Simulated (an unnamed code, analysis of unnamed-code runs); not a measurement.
## SrMgF4 (Cmc2_1): the host for defect calculations

Before any defect goes in: SrMgF4 (Cmc2_1) at rest, and how it screens a charge.

Main program and level: unnamed code; plane-wave PAW DFT, PBEsol; relaxation of the host's cell and atoms, in the first sound run; inputs show where later runs differ.

### 1. The starting structure

It takes space group Cmc2_1 (No. 36, orthorhombic). The conventional cell has a = 3.994 Å, b = 14.605 Å, c = 5.687 Å, α = 90.00°, β = 90.00°, γ = 90.00°. Nearest to Sr lie 9 F at 2.48 to 2.96 Å. Nearest to Mg lie 6 F at 1.97 to 2.04 Å. Nearest to F lie 1 Mg at 1.98 Å and 3 Sr at 2.50 to 2.96 Å. Nearest to F lie 2 Mg at 1.97 to 2.04 Å and 2 Sr at 2.77 Å. Nearest to F lie 1 Mg at 2.04 Å and 3 Sr at 2.48 to 2.55 Å. Nearest to F lie 2 Mg at 2.00 Å and 1 Sr at 2.68 Å. Farther neighbours and most contacts between anions are not listed.

### 2. Host cell relaxation

Cell and atoms are relaxed together, until forces and stress fall under their thresholds.

cell/input.yaml reads:

```yaml
crystal:
  lattice:
    - [1.996781, -7.302694, 0.0]
    - [1.996781, 7.302694, 0.0]
    - [0.0, 0.0, 5.68747]
  atoms:
    - { symbol: Sr, position: [0.342545, 0.657455, 0.044602] }
    - { symbol: Sr, position: [0.657455, 0.342545, 0.544602] }
    - { symbol: Mg, position: [0.915507, 0.084493, 0.59536] }
    - { symbol: Mg, position: [0.084493, 0.915507, 0.09536] }
    - { symbol: F, position: [0.838274, 0.161726, 0.310155] }
    - { symbol: F, position: [0.161726, 0.838274, 0.810155] }
    - { symbol: F, position: [0.03426, 0.96574, 0.430518] }
    - { symbol: F, position: [0.96574, 0.03426, 0.930518] }
    - { symbol: F, position: [0.798017, 0.201983, 0.789067] }
    - { symbol: F, position: [0.201983, 0.798017, 0.289067] }
    - { symbol: F, position: [0.416116, 0.583884, 0.613279] }
    - { symbol: F, position: [0.583884, 0.416116, 0.113279] }
basis:
  ecutwfc: 420
  xc_grid: 2
hamiltonian:
  xc: pbesol
kpoints:
  mp_grid: { grid: [7, 7, 5] }
scf:
  occupations: { method: fixed }
  max_iter: 100
relax:
  f_tol: 0.005
  max_steps: 60
  cell: {}
output:
  forces: true
  stress: true
checkpoint:
  write: "../cell.run"
  compress: false
  write_wavefunctions: false
  write_every: 100000
```

Run with:

```
> dft run input.yaml --threads 4 --pin off --max-ram 7536MiB --backend cpu --events-out ev --progress --plain --runs-dir out
```

Numbers of over 12 decimals in the logs are rounded to 6 here.

The program printed:

```text
[... repeated set-up lines and file paths are left out, and long positions are rounded to six places ...]
Engine: dft, x86_64-unknown-linux-gnu
Pseudopotentials: kind: paw
Pseudopotential: Sr, paw, valence charge 10, recommended cutoff 420 eV (normal), Sr.paw
Pseudopotential: Mg, paw, valence charge 10, recommended cutoff 420 eV (normal), Mg.paw
Pseudopotential: F, paw, valence charge 7, recommended cutoff 420 eV (normal), F.paw
Functional definition: PBEsol
  exchange = pbesol_x
  correlation = pbesol_c
Crystal: 12 atoms, lattice volume = 165.868 Å³
Basis set: ecut = 420 eV, 3253 PW (Γ), exchange–correlation on 108×108×80 points (8 copies of the dense FFT grid, shifted against one another)
Bands: 60, of which v1, the nominal top of the filled ones, is band 48 counted from 1 (47 counted from 0)
Symmetry: 4 space group operations
Space group: Cmc21 (ITA 36), of the structure as read, at distance tolerance 5.5e-5 Å
k-points: 48 of 245 (time reversal used)
Non-local potential: Sr, projectors of the file, l = 0: 3, l = 1: 2, l = 2: 2
Non-local potential: Mg, projectors of the file, l = 0: 3, l = 1: 2, l = 2: 1
Non-local potential: F, projectors of the file, l = 0: 2, l = 1: 2, l = 2: 1
PAW form: soft (Blöchl's): semilocal exchange-correlation on the pseudo side does not see the compensation charge
PAW frozen core: Sr, regenerated for the run's functional, and the local potential with it (the file was generated under x = pbe(κ = 0.804, μ = 0.219515), c = pbe(β = 0.066725))
PAW frozen core: Mg, regenerated for the run's functional, and the local potential with it (the file was generated under x = pbe(κ = 0.804, μ = 0.219515), c = pbe(β = 0.066725))
PAW frozen core: F, regenerated for the run's functional, and the local potential with it (the file was generated under x = pbe(κ = 0.804, μ = 0.219515), c = pbe(β = 0.066725))
PAW one-centre angular grid: Sr, 110 points (default); XC on 64 Gauss nodes
PAW one-centre angular grid: Mg, 110 points (default); XC on 64 Gauss nodes
PAW one-centre angular grid: F, 110 points (default); XC on 64 Gauss nodes
Initial density: superposition of atomic densities (neutral atoms: chi_scale 0, normalization atom), corrected by the library's trained network
Initial wavefunctions: pseudopotential atomic-orbital guess
Functional: x = pbesol(κ = 0.804, μ = 0.123457), c = pbesol(β = 0.046)
SCF iter   1: F=—  HF=-17234.313911 eV  |F-HF|=—  |Δ(HF+E_count)|=         —  Δρ=1.36e-2  dr2=1.90e-1  ethr=1.77e-3  ⟨swp⟩=6.2  Hψ=10900  notcnv=0  defer=472
preconditioner: auto → Resta (q_TF=auto, 2.491 Å⁻¹)  ε∞=3.2  [insulator: Δε(μ)=6.411 eV  Ē_g=16.898 eV  n_scr=44 (ndim 8)  ℏωp=25.1 eV  f_vac=0.108  ε∞_Penn≈3.2]
SCF iter   2: F=—  HF=-17234.264175 eV  |F-HF|=—  |Δ(HF+E_count)|=   4.97e-2  Δρ=2.27e-3  dr2=2.63e-3  ethr=1.98e-4  ⟨swp⟩=2.3  Hψ=5109  notcnv=0  defer=480
SCF iter   3: F=—  HF=-17234.264167 eV  |F-HF|=—  |Δ(HF+E_count)|=   7.73e-6  Δρ=7.81e-4  dr2=7.62e-4  ethr=2.74e-6  ⟨swp⟩=2.0  Hψ=4568  notcnv=0  defer=336
automatic band count: iteration 3 solves 57 bands in place of 60: the levels show a gap, and the empty bands left out lie too high to hold charge; the band table lists the bands solved (type scf.n_extra_bands for more)
SCF iter   4: F=—  HF=-17234.264377 eV  |F-HF|=—  |Δ(HF+E_count)|=   2.10e-4  Δρ=3.09e-4  dr2=6.61e-5  ethr=7.93e-7  ⟨swp⟩=2.2  Hψ=4144  notcnv=0  defer=336
SCF iter   5: F=—  HF=-17234.264358 eV  |F-HF|=—  |Δ(HF+E_count)|=   1.92e-5  Δρ=8.86e-5  dr2=6.41e-6  ethr=6.89e-8  ⟨swp⟩=2.0  Hψ=4901  notcnv=0  defer=335
SCF iter   6: F=—  HF=-17234.264358 eV  |F-HF|=—  |Δ(HF+E_count)|=   7.26e-7  Δρ=2.21e-5  dr2=5.66e-7  ethr=6.68e-9  ⟨swp⟩=2.0  Hψ=4418  notcnv=0  defer=335
SCF iter   7: F=-17234.264359 eV  HF=-17234.264359 eV  |F-HF|=4.08e-8  |Δ(HF+E_count)|=   7.25e-7  Δρ=9.10e-6  dr2=9.17e-8  ethr=1.04e-10  ⟨swp⟩=5.0  Hψ=11054  notcnv=0
SCF 1 converged in 7 iterations: F = -17234.264359 eV  dr2 = 9.17e-8
  greatest PAW one-centre occupation: 1.000 electrons in one spin orbital (limit 2), on the Mg atom at site 3 (counted from 0), in its partial waves of l = 0
relax step   1: F+E_penalty+E_count = -17234.26435901 eV  Δ(F+E_penalty+E_count) = +0.000e0 eV  max|allowed force component| = 1.400e-1 eV/Å  Δτ_max = 0.0000 Å  P = -3.283 GPa  Ω = 165.868 Å³  (7 SCF iters, dr2 threshold 1.00e-7 eV, accepted)
[... the SCF cycles and remarks between the steps are left out from here to the last step ...]
relax step   2: F+E_penalty+E_count = -17234.34746342 eV  Δ(F+E_penalty+E_count) = -8.310e-2 eV  max|allowed force component| = 2.418e-1 eV/Å  Δτ_max = 0.0434 Å  P = -0.072 GPa  Ω = 159.159 Å³  energy of the carried Pulay correction = +2.591e-2 eV  (7 SCF iters, dr2 threshold 1.20e-6 eV, accepted)
relax step   3: F+E_penalty+E_count = -17234.36568358 eV  Δ(F+E_penalty+E_count) = -1.822e-2 eV  max|allowed force component| = 5.827e-2 eV/Å  Δτ_max = 0.0327 Å  P = -0.199 GPa  Ω = 159.991 Å³  energy of the carried Pulay correction = +2.264e-2 eV  (6 SCF iters, dr2 threshold 1.20e-6 eV, accepted)
relax step   4: F+E_penalty+E_count = -17234.36806707 eV  Δ(F+E_penalty+E_count) = -2.383e-3 eV  max|allowed force component| = 4.148e-2 eV/Å  Δτ_max = 0.0087 Å  P = +0.031 GPa  Ω = 159.838 Å³  energy of the carried Pulay correction = +2.324e-2 eV  (5 SCF iters, dr2 threshold 3.92e-7 eV, accepted)
relax step   5: F+E_penalty+E_count = -17234.36767933 eV  Δ(F+E_penalty+E_count) = +3.877e-4 eV  max|allowed force component| = 4.329e-2 eV/Å  Δτ_max = 0.0139 Å  P = -0.013 GPa  Ω = 160.036 Å³  energy of the carried Pulay correction = +2.246e-2 eV  (6 SCF iters, dr2 threshold 1.08e-7 eV, accepted)
relax step   6: F+E_penalty+E_count = -17234.36705279 eV  Δ(F+E_penalty+E_count) = +6.265e-4 eV  max|allowed force component| = 3.605e-2 eV/Å  Δτ_max = 0.0075 Å  P = -0.025 GPa  Ω = 160.188 Å³  energy of the carried Pulay correction = +2.187e-2 eV  (6 SCF iters, dr2 threshold 1.17e-7 eV, rejected (line search))
relax step   7: F+E_penalty+E_count = -17234.36795676 eV  Δ(F+E_penalty+E_count) = -2.774e-4 eV  max|allowed force component| = 2.028e-3 eV/Å  Δτ_max = 0.0034 Å  P = +0.006 GPa  Ω = 160.031 Å³  energy of the carried Pulay correction = +2.248e-2 eV  (8 SCF iters, accepted)
relax step   8: F+E_penalty+E_count = -17234.34997058 eV  Δ(F+E_penalty+E_count) = +1.799e-2 eV  max|allowed force component| = 2.079e-3 eV/Å  Δτ_max = 0.0000 Å  P = -0.241 GPa  Ω = 160.031 Å³  stress off target by 2.65e-1 GPa  SCF on the basis re-selected at this cell (its energy is not comparable with the rows above)  (6 SCF iters)
relax step   9: F+E_penalty+E_count = -17234.35243172 eV  Δ(F+E_penalty+E_count) = -2.461e-3 eV  max|allowed force component| = 2.750e-3 eV/Å  Δτ_max = 0.0023 Å  P = +0.013 GPa  Ω = 159.496 Å³  energy of the carried Pulay correction = +2.086e-3 eV  (5 SCF iters, dr2 threshold 1.75e-7 eV, accepted)
iter 1 solved again at ethr=5.95e-7 eV; its pass at ethr=3.10e-3 eV (dr2=5.71e-4 eV) is discarded
SCF iter   1: F=—  HF=-17234.350673 eV  |F-HF|=—  |Δ(HF+E_count)|=         —  Δρ=3.55e-5  dr2=3.73e-7  ethr=5.95e-7  ⟨swp⟩=3.8  Hψ=18918  notcnv=0  defer=480
eigensolver tolerance schedule: the retry pair's looser diagonalisation over-reported the residual by 1529.53 of it (diagonalisation noise at 0.42 of the residual, at the tolerance the schedule requests for it); [...]
SCF iter   2: F=—  HF=-17234.350598 eV  |F-HF|=—  |Δ(HF+E_count)|=   7.51e-5  Δρ=1.58e-5  dr2=1.48e-7  ethr=3.88e-10  ⟨swp⟩=3.3  Hψ=6427  notcnv=0  defer=480
SCF iter   3: F=—  HF=-17234.350598 eV  |F-HF|=—  |Δ(HF+E_count)|=   4.65e-8  Δρ=7.98e-6  dr2=2.53e-8  ethr=1.55e-10  ⟨swp⟩=2.0  Hψ=3671  notcnv=0  defer=480
SCF iter   4: F=—  HF=-17234.350598 eV  |F-HF|=—  |Δ(HF+E_count)|=   2.92e-8  Δρ=1.02e-6  dr2=1.74e-9  ethr=2.63e-11  ⟨swp⟩=2.0  Hψ=3874  notcnv=0  defer=480
SCF iter   5: F=—  HF=-17234.350598 eV  |F-HF|=—  |Δ(HF+E_count)|=   2.12e-9  Δρ=6.50e-7  dr2=5.08e-10  ethr=1.81e-12  ⟨swp⟩=2.0  Hψ=4318  notcnv=0  defer=480
SCF iter   6: F=—  HF=-17234.350598 eV  |F-HF|=—  |Δ(HF+E_count)|=  3.35e-10  Δρ=3.57e-7  dr2=1.27e-10  ethr=1.00e-12  ⟨swp⟩=2.0  Hψ=4254  notcnv=0  defer=480
SCF iter   7: F=-17234.350598 eV  HF=-17234.350598 eV  |F-HF|=3.64e-12  |Δ(HF+E_count)|=  2.91e-11  Δρ=7.84e-8  dr2=7.86e-12  ethr=1.00e-12  ⟨swp⟩=4.0  Hψ=9474  notcnv=0
SCF 10 converged in 7 iterations: F = -17234.350598 eV  dr2 = 7.86e-12
relax step  10: F+E_penalty+E_count = -17234.35059779 eV  Δ(F+E_penalty+E_count) = +1.834e-3 eV  max|allowed force component| = 2.759e-3 eV/Å  Δτ_max = 0.0000 Å  P = -0.003 GPa  Ω = 159.496 Å³  stress off target by 7.02e-3 GPa  SCF on the basis re-selected at this cell (its energy is not comparable with the rows above)  (7 SCF iters)
basis re-selected at this cell: Δ(F+E_penalty+E_count) = +1.834e-3 eV, ΔP = -0.015 GPa vs the last step (what re-selecting the basis moved, of the pressure what is left beyond the Pulay correction that the steps carried, after the strain that the cell walked [...]
SCF converged after 7 iterations
Free energy (F): -17234.350598 eV
Harris-Foulkes:  -17234.350598 eV  (|F-HF|=3.64e-12)
Internal energy: -17234.350598 eV  (E = F + TS)
E sigma→0 (E₀):  -17234.350598 eV
Fermi energy:    2.964664 eV
--- Per-component energies (eV) ---
  E_band       = -1079.909562
  E_kinetic    = 2303.435609
  E_local      = -9210.933058  (includes V_loc(G=0)·N_el)
  E_nonlocal   = 1188.762223
  E_hartree    = 3259.539397
  E_xc         = -1036.183091
  E_vxc        = -1217.229165  (∫ρ·V_xc dr)
  E_paw        = -7401.091538  (= ΣΔE_a)
  E_vpaw       = -663.040046  (= ΣTr[D̂ρ^β])
  E_aug_tail   = 0.016267  (compensation charges beyond the density's cutoff)
  E_ewald      = -6338.622368
  E_core_change = 0.725960  (= ΣΔE_core)
  E_smearing   = -0.000000  (= −TS)
  E_closure    = 0.000000  (closes the sum)
  Σ components = -17234.350598   (vs F -17234.350598, Δ=0.00e0)
--- Forces (eV/Å), atoms counted from 1 ---
  atom   1  Sr    -0.00000000     0.00050858     0.00049940
  atom   2  Sr     0.00000000    -0.00050858     0.00049940
  atom   3  Mg    -0.00000000    -0.00130199    -0.00275847
  atom   4  Mg    -0.00000000     0.00130199    -0.00275847
  atom   5  F      0.00000000    -0.00021404     0.00129731
  atom   6  F      0.00000000     0.00021404     0.00129731
  atom   7  F      0.00000000     0.00248098     0.00251499
  atom   8  F      0.00000000    -0.00248098     0.00251499
  atom   9  F     -0.00000000    -0.00039912    -0.00002249
  atom  10  F      0.00000000     0.00039912    -0.00002249
  atom  11  F     -0.00000000    -0.00093405    -0.00153052
  atom  12  F     -0.00000000     0.00093405    -0.00153052
  max |Σ_I F_I| component: 4.46e-7 eV/Å
--- Stress (GPa, compression-positive) ---
       -0.001178       0.000000       0.000000
        0.000000      -0.007018      -0.000000
        0.000000      -0.000000       0.000260
  P = ⅓ Tr σ = -0.0026 GPa (-0.026 kbar)
--- Relaxed structure (8 steps of the walk, 7 accepted, 2 SCFs on fresh bases) ---
  F+E_penalty+E_count = -17234.35059779 eV   max|allowed force component| = 2.759e-3 eV/Å   (the final SCF, on the basis selected at the relaxed cell)
  cell:  # Å, volume = 159.4960 Å³
    - [1.964771, -7.240989, 3.3755561039964852e-18]
    - [1.964771, 7.240989, 3.375556103996449e-18]
    - [9.614661835622825e-18, 0, 5.605444]
  atoms:
    - { symbol: Sr, position: [0.340219, 0.659781, 0.039282] }
    - { symbol: Sr, position: [0.659781, 0.340219, 0.539282] }
    - { symbol: Mg, position: [0.916014, 0.083986, 0.594925] }
    - { symbol: Mg, position: [0.083986, 0.916014, 0.094925] }
    - { symbol: F, position: [0.838616, 0.161384, 0.308168] }
    - { symbol: F, position: [0.161384, 0.838616, 0.808168] }
    - { symbol: F, position: [0.035247, 0.964753, 0.433643] }
    - { symbol: F, position: [0.964753, 0.035247, 0.933643] }
    - { symbol: F, position: [0.797865, 0.202135, 0.787228] }
    - { symbol: F, position: [0.202135, 0.797865, 0.287228] }
    - { symbol: F, position: [0.414172, 0.585828, 0.619734] }
    - { symbol: F, position: [0.585828, 0.414172, 0.119734] }
```

Elapsed: 71 s, on 4 threads of AMD EPYC 7R32 (Zen 2), shared host; peak memory 0.88 GiB; 4.6 min of CPU time.

Step by step:

```tsv
step	energy less that of the first step (eV)	largest force component (eV/Å)	pressure (GPa)	volume (Å³)
1	0.0000	0.1400	-3.28	165.87
2	-0.0831	0.2418	-0.07	159.16
3	-0.1013	0.0583	-0.20	159.99
4	-0.1037	0.0415	0.03	159.84
5	-0.1033	0.0433	-0.01	160.04
6	-0.1027	0.0361	-0.02	160.19
7	-0.1036	0.0020	0.01	160.03
8	-0.0856	0.0021	-0.24	160.03
9	-0.0881	0.0027	0.01	159.50
10*	-0.0862	0.0028	0.00	159.50
```

Relaxation steps marked * repeat the geometry before them on a plane-wave basis chosen anew for their cell, so energy and pressure can jump there. The log counts 2 steps on a newly chosen plane-wave basis, not all of them marked here; energy and pressure can jump at such steps. Relaxation step 6 was tried and not accepted.

Forces are held to the 4 operations that the run works with; a distortion that breaks them can't arise in this run.

```tsv
conventional cell, symmetrised	before	after	change
a (Å)	3.994	3.930	-1.6 %
b (Å)	14.605	14.482	-0.8 %
c (Å)	5.687	5.605	-1.4 %
volume (Å³/atom)	13.82	13.29	-3.8 %
```

The atoms that moved most (Å, as changes of fractional coordinates times the final cell):

```tsv
atom	dx	dy	dz	length
F11	0.000	0.028	0.036	0.046
F12	0.000	-0.028	0.036	0.046
Sr2	0.000	-0.034	-0.030	0.045
Sr1	0.000	0.034	-0.030	0.045
F7	0.000	-0.014	0.018	0.023
F8	0.000	0.014	0.018	0.023
F5	0.000	-0.005	-0.011	0.012
F6	0.000	0.005	-0.011	0.012
```

Numbers from this step:

```yaml
pressure: -0.002645 GPa
```

The relaxation ends with a largest force component of 0.0028 eV/Å and a pressure of 0.00 GPa.

(Continued in part 2 of 4.)

[Logs are printed without paths, hosts, clocks, repeated set-up lines and the standing remarks that a program may print on its own settings, such as how far it seeks lower states.]

[Hosts, paths, dates, database ids (printed as entryN), source tags and the programs' standing remarks are cut or masked in the printed files.]

[Runs of the host that timed out are not shown.]

[For some hosts the program warned that the k-mesh of the response run may be too coarse for force constants and the static dielectric constant; such warnings are not always shown.]
